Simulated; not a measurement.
# Bands by layer and vacuum level of bilayer C3N4, part 2 of 3

How far below the vacuum do the levels of bilayer C3N4 lie, and where along the normal do they sit?

DFT, r2SCAN, plane-wave PAW, default files, scalar-relativistic.

So far, gap on the k-mesh (eV): step 2 (the crystal that the slab is cut from) 1.82.

## Step 4: Bands by layer (continued)

The DOS has structure finer than the step of the table below, so its rows give means over 1 eV, whole bins alone (the curve runs from -25.6 to 7.07 eV). Peaks (eV: height): total -9.5: 8.56, -7.8: 8.57, -2.0: 8.77, 2.5: 9.67; N 2p -7.8: 4.67, -4.7: 4.95, -2.0: 7.99, -0.4: 5.95; C 2p -9.5: 3.44, -7.8: 3.65, -7.3: 3.53, 2.5: 5.35; N 2s -21.6: 2.84, -19.3: 2.76, -18.4: 3.31, -18.1: 3.26; C 2s -23.3: 1.64, -22.9: 2.09, -21.6: 1.67, -13.6: 1.45.

Table of DOS by E, zero at the valence-band maximum; means over each step; values in states/eV/cell:

```
E (eV)   total    N 2p    C 2p     N 2s     C 2s
   -25       0       0       0        0        0
   -24   0.884  0.0618  0.0281    0.415    0.367
   -23    3.11   0.376   0.283     1.30     1.11
   -22    1.61   0.171   0.300    0.699    0.414
   -21    1.62   0.185   0.360    0.688    0.362
   -20    2.30   0.254   0.627    0.980    0.414
   -19    3.50   0.325    1.02     1.59    0.526
   -18    2.98  0.0935    1.23     1.57   0.0582
   -17       0       0       0   3.7e-6        0
   -16       0       0       0        0        0
   -15    1.12   0.555   0.248   0.0637    0.238
   -14    3.28    1.55   0.768    0.254    0.667
   -13    1.70   0.812   0.410    0.128    0.332
   -12    1.57   0.777   0.495   0.0881    0.189
   -11    2.48    1.25   0.838    0.122    0.243
   -10    2.56    1.33    1.06   0.0331    0.102
    -9    3.05    1.59    1.24   0.0568    0.111
    -8    5.07    2.71    2.16   0.0624   0.0646
    -7    4.25    2.43    1.56    0.205   0.0192
    -6    3.38    2.05   0.960    0.324  0.00896
    -5    2.83    1.84   0.539    0.409   0.0102
    -4    4.52    2.64    1.72    0.131  0.00294
    -3    2.45    1.85   0.208    0.347  0.00802
    -2    4.50    4.18   0.110    0.158  0.00325
    -1    2.93    2.38  0.0769    0.410   0.0162
     0    2.31    1.94  0.0381    0.280  0.00585
     1  2.0e-5  8.5e-6  1.0e-5        0        0
     2    2.39    1.01    1.30  0.00104   4.3e-4
     3    2.80    1.18    1.52   6.7e-4   4.3e-4
     4    1.67   0.630   0.816  0.00394  0.00957
     5    3.09   0.560   0.744   0.0323   0.0604
     6    2.81  0.0103  0.0987   0.0865    0.117
```

Simulated valence spectra by photon energy, shown to 13 eV, since a deeper line would dwarf them at some energies; the 100 % can be that line's tail at the edge; this run's widths, added to any smearing of the DOS itself: Gaussian 0.3 eV, Lorentzian 0.2 eV plus 0.08 an eV of depth. Intensity against binding energy, zero at the valence-band maximum; values in % of the maximum within 13 eV:

```
binding energy (eV)  21.2 eV  100 eV  1486.7 eV  9251.7 eV
                 -1     3.65    4.06       3.99       3.96
                  0     41.6    45.9       42.2       41.0
                  1     46.2    50.9       51.7       51.9
                  2     97.7    95.9       54.6       41.5
                  3     50.6    53.7       53.2       53.3
                  4     80.5    68.4       40.5       32.4
                  5     52.8    52.6       52.4       52.7
                  6     63.0    59.3       51.4       49.5
                  7     76.7    65.3       40.2       33.1
                  8     83.8    67.5       32.8       22.4
                  9     56.8    48.6       29.6       23.5
                 10     47.3    43.1       29.9       25.4
                 11     31.9    38.4       37.0       35.5
                 12        -    31.8       37.3       37.8
```

Maxima picked by a test of local sharpness, so broad peaks and shoulders can be missing; peaks within 0.45 eV of a curve's cut are left out. Valence peaks, by row:

```
photon energy (eV)  binding energy (eV)  height (% of the maximum within 13 eV)  main shell  its share (%)
              21.2                9.358                                   58.89        N 2p          59.24
              21.2                7.559                                   96.81        N 2p          59.95
              21.2                4.159                                   81.76        N 2p          66.22
              21.2                2.058                                     100        N 2p          96.13
              21.2               0.5085                                   89.78        N 2p          96.98
               100                22.96                                   35.69        N 2s          52.77
               100                19.21                                   52.53        N 2s          60.24
               100                13.66                                   42.66        N 2p          50.56
               100                10.71                                   40.18        N 2p          60.86
               100                9.358                                   51.22        N 2p          65.32
               100                7.559                                   78.28        N 2p          69.35
               100                6.008                                   59.46        N 2p          68.95
               100                4.458                                   71.86        N 2p          70.27
               100                2.058                                   97.69        N 2p           91.1
               100               0.5085                                     100        N 2p          80.73
              1487                22.96                                     116        N 2s          70.23
              1487                19.16                                   165.2        N 2s          83.25
              1487                13.71                                   62.02        C 2s          45.74
              1487                10.96                                   37.05        N 2s          40.29
              1487                9.459                                   32.88        N 2s          33.48
              1487                5.809                                   54.19        N 2s          72.69
              1487                4.659                                   70.01        N 2s          75.53
              1487                3.608                                   42.88        N 2s          62.85
              1487                2.759                                   63.18        N 2s          73.48
              1487                2.009                                   55.11        N 2s          52.04
              1487               0.5085                                     100        N 2s          75.03
              9252                23.01                                   138.3        N 2s          73.29
              9252                19.11                                   199.1        N 2s          86.34
              9252                13.71                                   65.59        N 2s          49.92
              9252                11.06                                   35.62        N 2s          52.53
              9252                9.459                                   26.94        N 2s           50.9
              9252                5.758                                   53.58        N 2s          91.89
              9252                4.708                                   70.61        N 2s          93.42
              9252                2.808                                   62.49        N 2s          93.24
              9252                1.958                                   41.82        N 2s          85.83
              9252                1.409                                   41.75        N 2s          92.06
              9252               0.5585                                     100        N 2s          93.44
```

From the valence-band maximum. The planar mean, electrostatic potential by z:

z (Å), planar mean, electrostatic potential (eV) and a bar from the least value:
```
      0.0        4.7 ##############################
      0.5        4.7 ##############################
      1.0        4.7 ##############################
      1.5        4.7 ##############################
      2.0        4.7 ##############################
      2.5        4.7 ##############################
      3.0        4.7 ##############################
      3.5        4.7 ##############################
      4.0        4.7 ##############################
      4.5        4.7 ##############################
      5.0        4.7 ##############################
      5.5        4.7 ##############################
      6.0        4.6 ##############################
      6.5        3.9 #############################
      7.0       -0.8 ########################
      7.5      -20.9 ##
      8.0      -17.6 ######
      8.5        0.9 ##########################
      9.0        4.1 #############################
      9.5        4.2 #############################
     10.0        1.9 ###########################
     10.5      -13.5 ##########
     11.0      -23.3 
     11.5       -3.1 ######################
     12.0        3.6 #############################
     12.5        4.6 ##############################
     13.0        4.7 ##############################
     13.5        4.8 ##############################
     14.0        4.8 ##############################
     14.5        4.8 ##############################
     15.0        4.8 ##############################
     15.5        4.8 ##############################
     16.0        4.8 ##############################
     16.5        4.8 ##############################
     17.0        4.8 ##############################
     17.5        4.8 ##############################
     18.0        4.7 ##############################
```

The intensity has structure finer than the step of the table below, so its rows give means over 1 eV, whole bins alone (the curve runs from -25.6 to 1.47 eV). Peaks (eV: height): N K -7.5: 62.3, -4.3: 59.1, -2.1: 99.5, -0.5: 90.1; N K, E along x -7.4: 60.9, -2.8: 46.9, -0.5: 131; N K, E along y -7.4: 60.9, -2.8: 46.9, -0.5: 131; N K, E along z -4.0: 130, -2.1: 236; C K -18.5: 41.0, -7.6: 100.0, -4.0: 71.7.

Shapes are the site's partial DOS without matrix elements, which overweights lines from ligand s bands. The intensity by emission energy less the core level's binding energy, zero at the valence-band maximum; means over each step; 7 of 8 lines; values in % of the unpolarised maximum:

```
emission energy less the core level's binding energy (eV)   N K  N K, E along x  N K, E along y  N K, E along z    C K  C K, E along x  C K, E along y
                                                      -25  1.40            2.03            2.03           0.150   3.15            4.60            4.60
                                                      -24  2.81            4.13            4.13           0.173   5.93            8.74            8.74
                                                      -23  4.28            6.32            6.32           0.195  10.00            14.8            14.8
                                                      -22  4.51            6.65            6.65           0.214   14.4            21.5            21.5
                                                      -21  4.86            7.17            7.17           0.241   19.9            29.6            29.6
                                                      -20  5.67            8.37            8.37           0.275   28.5            42.6            42.6
                                                      -19  5.65            8.32            8.32           0.319   38.5            57.6            57.6
                                                      -18  3.95            5.74            5.74           0.373   33.6            50.2            50.2
                                                      -17  3.38            4.85            4.85           0.446   15.3            22.6            22.6
                                                      -16  5.44            7.89            7.89           0.546   10.4            15.2            15.2
                                                      -15  13.8            20.3            20.3           0.689   16.8            24.6            24.6
                                                      -14  23.2            34.4            34.4           0.899   26.6            39.2            39.2
                                                      -13  21.2            31.2            31.2            1.23   25.4            37.1            37.1
                                                      -12  19.9            28.9            28.9            1.82   26.7            38.4            38.4
                                                      -11  25.5            36.7            36.7            3.12   37.3            53.3            53.3
                                                      -10  32.4            44.7            44.7            7.76   51.6            70.2            70.2
                                                       -9  37.7            42.1            42.1            28.7   61.1            63.5            63.5
                                                       -8  53.1            49.1            49.1            60.9   86.6            69.7            69.7
                                                       -7  52.9            51.1            51.1            56.6   74.4            60.1            60.1
                                                       -6  45.0            33.5            33.5            67.9   47.4            15.6            15.6
                                                       -5  45.6            35.4            35.4            66.1   38.8            6.97            6.97
                                                       -4  55.6            25.5            25.5             116   63.5            4.12            4.12
                                                       -3  52.7            38.3            38.3            81.5   20.5            4.37            4.37
                                                       -2  84.0            34.0            34.0             184   8.26            3.33            3.33
                                                       -1  59.6            77.2            77.2            24.3   5.75            6.16            6.16
                                                        0  45.9            66.5            66.5            4.64   3.46            3.92            3.92
```

Sums over each group's atoms; left-over states aren't shared out by site. Site centres, by row:

```
  group  element  shell  occupied states  centre of occupied part (eV)  centre up to the window's top (eV)
layer 1        N     2s            5.158                           -16                              -15.09
layer 1        N     2p            15.68                        -6.644                              -5.657
layer 1        C     2s            2.633                        -18.05                              -15.97
layer 1        C     2p            8.141                        -10.85                              -7.641
layer 2        N     2s            5.159                        -16.04                              -15.11
layer 2        N     2p            15.67                        -6.676                              -5.686
layer 2        C     2s            2.634                        -18.09                              -15.89
layer 2        C     2p            8.146                        -10.88                              -7.693
```

Table of broadened DOS, unweighted empty DOS by E, zero at the valence-band maximum; read off at these points:

```
E (eV)  broadened DOS, unweighted empty DOS (states/eV/cell)
 -0.93                                                     0
 -0.63                                                     0
 -0.43                                                     0
 -0.13                                                     0
 -0.03                                                     0
  0.07                                                     0
  0.37                                                     0
  0.57                                                     0
  0.87                                                1.3e-5
  1.07                                                4.5e-4
  1.37                                                0.0232
  1.67                                                 0.301
  1.87                                                 0.929
  2.17                                                  3.26
  2.37                                                  5.42
  2.47                                                  6.01
  2.67                                                  5.30
  2.87                                                  3.11
  3.17                                                  1.21
  3.37                                                  1.51
  3.57                                                  1.92
  3.67                                                  1.86
  3.87                                                  1.32
  4.17                                                  1.34
  4.47                                                  3.26
  4.57                                                  3.60
  4.67                                                  3.54
  4.97                                                  2.60
  5.17                                                  2.56
  5.47                                                  2.49
  5.67                                                  2.30
  5.97                                                  2.88
  6.17                                                  3.21
  6.47                                                  3.10
```

The spectra weight each projected shell by its atomic cross section (Dirac–Hartree–Slater) and angular factor, for unpolarised light with the analyser at 54.7° from the beam. Broadening, on top of any smearing of the DOS itself: a Gaussian of 0.3 eV and a Lorentzian of 0.2 eV plus 0.08 times the binding energy (full widths), Fermi edge at 300 K. Each atom is damped by exp[−depth/(λ cos θ)], θ = 75° from the normal, λ from the universal curve. Curves are cut 10 eV under the photon energy, above any shell that the free atom's threshold puts out of reach, or at the lower edge of the window: 11.2 eV at 21.2 eV, 25.7 eV at 100 eV, 25.7 eV at 1486.7 eV and 25.7 eV at 9251.7 eV. Dipole terms alone, which is rough above 3 keV; no background, satellites or final-state effects.

How the area divides among the shells (%):

```
shell  21.2 eV  100 eV  1486.7 eV  9251.7 eV
 N 2s      0.0    23.8       68.8       78.5
 N 2p     73.6    53.6       10.3        1.9
 C 2s      0.3     9.5       19.0       19.3
 C 2p     26.1    13.1        1.9        0.3
```

Cross sections used, in Mb an electron:

```
shell  21.2 eV  100 eV  1486.7 eV  9251.7 eV
 N 2s        -    0.23     5.8e-4     2.6e-6
 N 2p      3.1    0.17     2.8e-5     2.1e-8
 C 2s     0.58    0.18     3.1e-4     1.3e-6
 C 2p      2.7   0.079     9.8e-6     6.5e-9
```

Regions along c: top from 10.1 to 14.9 Å, middle from 8.5 to 10.1 Å. The middle region lies between layers and holds no atom.

States with weight above 0.08 nearest the zero at K of the zone, within the window kept, -7.1 to 6.0 eV (levels that the program groups as degenerate share a row):

```
E (eV)  weight, total  weight, top  weight, middle
 -3.68           1.00         0.00            0.03
 -3.65           1.00         0.73            0.03
 -3.62           1.00         0.25            0.03
 -3.60           1.00         0.96            0.03
 -1.70           1.00         0.01            0.09
 -1.67           1.00         0.90            0.09
 -1.16           1.00         0.00            0.02
 -1.14           1.00         0.98            0.02
  2.40           1.00         0.00            0.12
  2.48           1.00         0.87            0.11
```

States with weight above 0.08 nearest the zero at Γ of the zone, within the window kept, -7.1 to 6.0 eV (levels that the program groups as degenerate share a row):

```
E (eV)  weight, total  weight, top  weight, middle
 -3.88           2.00         0.73            0.26
 -3.51           2.00         1.03            0.19
 -2.88           1.00         0.47            0.11
 -2.60           1.00         0.42            0.09
 -0.03           2.00         0.45            0.04
  0.00           2.00         1.51            0.04
  1.88           2.00         0.74            0.27
  2.20           2.00         1.01            0.20
  4.30           1.00         0.32            0.08
  4.68           1.00         0.41            0.01
```

States with weight above 0.08 nearest the zero at M of the zone, within the window kept, -7.1 to 6.0 eV (levels that the program groups as degenerate share a row):

```
E (eV)  weight, total  weight, top  weight, middle
 -4.26           1.00         0.39            0.15
 -3.58           1.00         0.49            0.08
 -3.24           1.00         0.01            0.03
 -3.22           1.00         0.96            0.03
 -2.33           1.00         0.41            0.11
 -2.08           1.00         0.48            0.09
 -0.50           1.00         0.02            0.02
 -0.48           1.00         0.95            0.02
  2.70           1.00         0.35            0.11
  3.00           1.00         0.54            0.09
```

The largest force component on a free atom is 0.067 eV/Å. The relaxation held a dispersion term that this run leaves out, so the two needn't agree; the term doesn't enter the levels.

Run time: 63 s on 4 threads of Arm Neoverse N1, shared host (SCF, states at listed k-points and DOS, r2SCAN, C3N4, 14 atoms, k-mesh 6×6×1, cutoff 500 eV).

(Part 2 of 3 ends here.)

[Logs are printed without paths, hosts, clocks, repeated set-up lines and the standing remarks that a program may print on its own settings, such as how far it seeks lower states.]

[Hosts, paths, dates, database ids (printed as entryN), source tags and the programs' standing remarks are cut or masked in the printed files.]

[Maps of the electrostatic potential energy from the program leave out the sawtooth potential of an applied field or a dipole correction, so their vacuum need not be flat; work functions include it.]
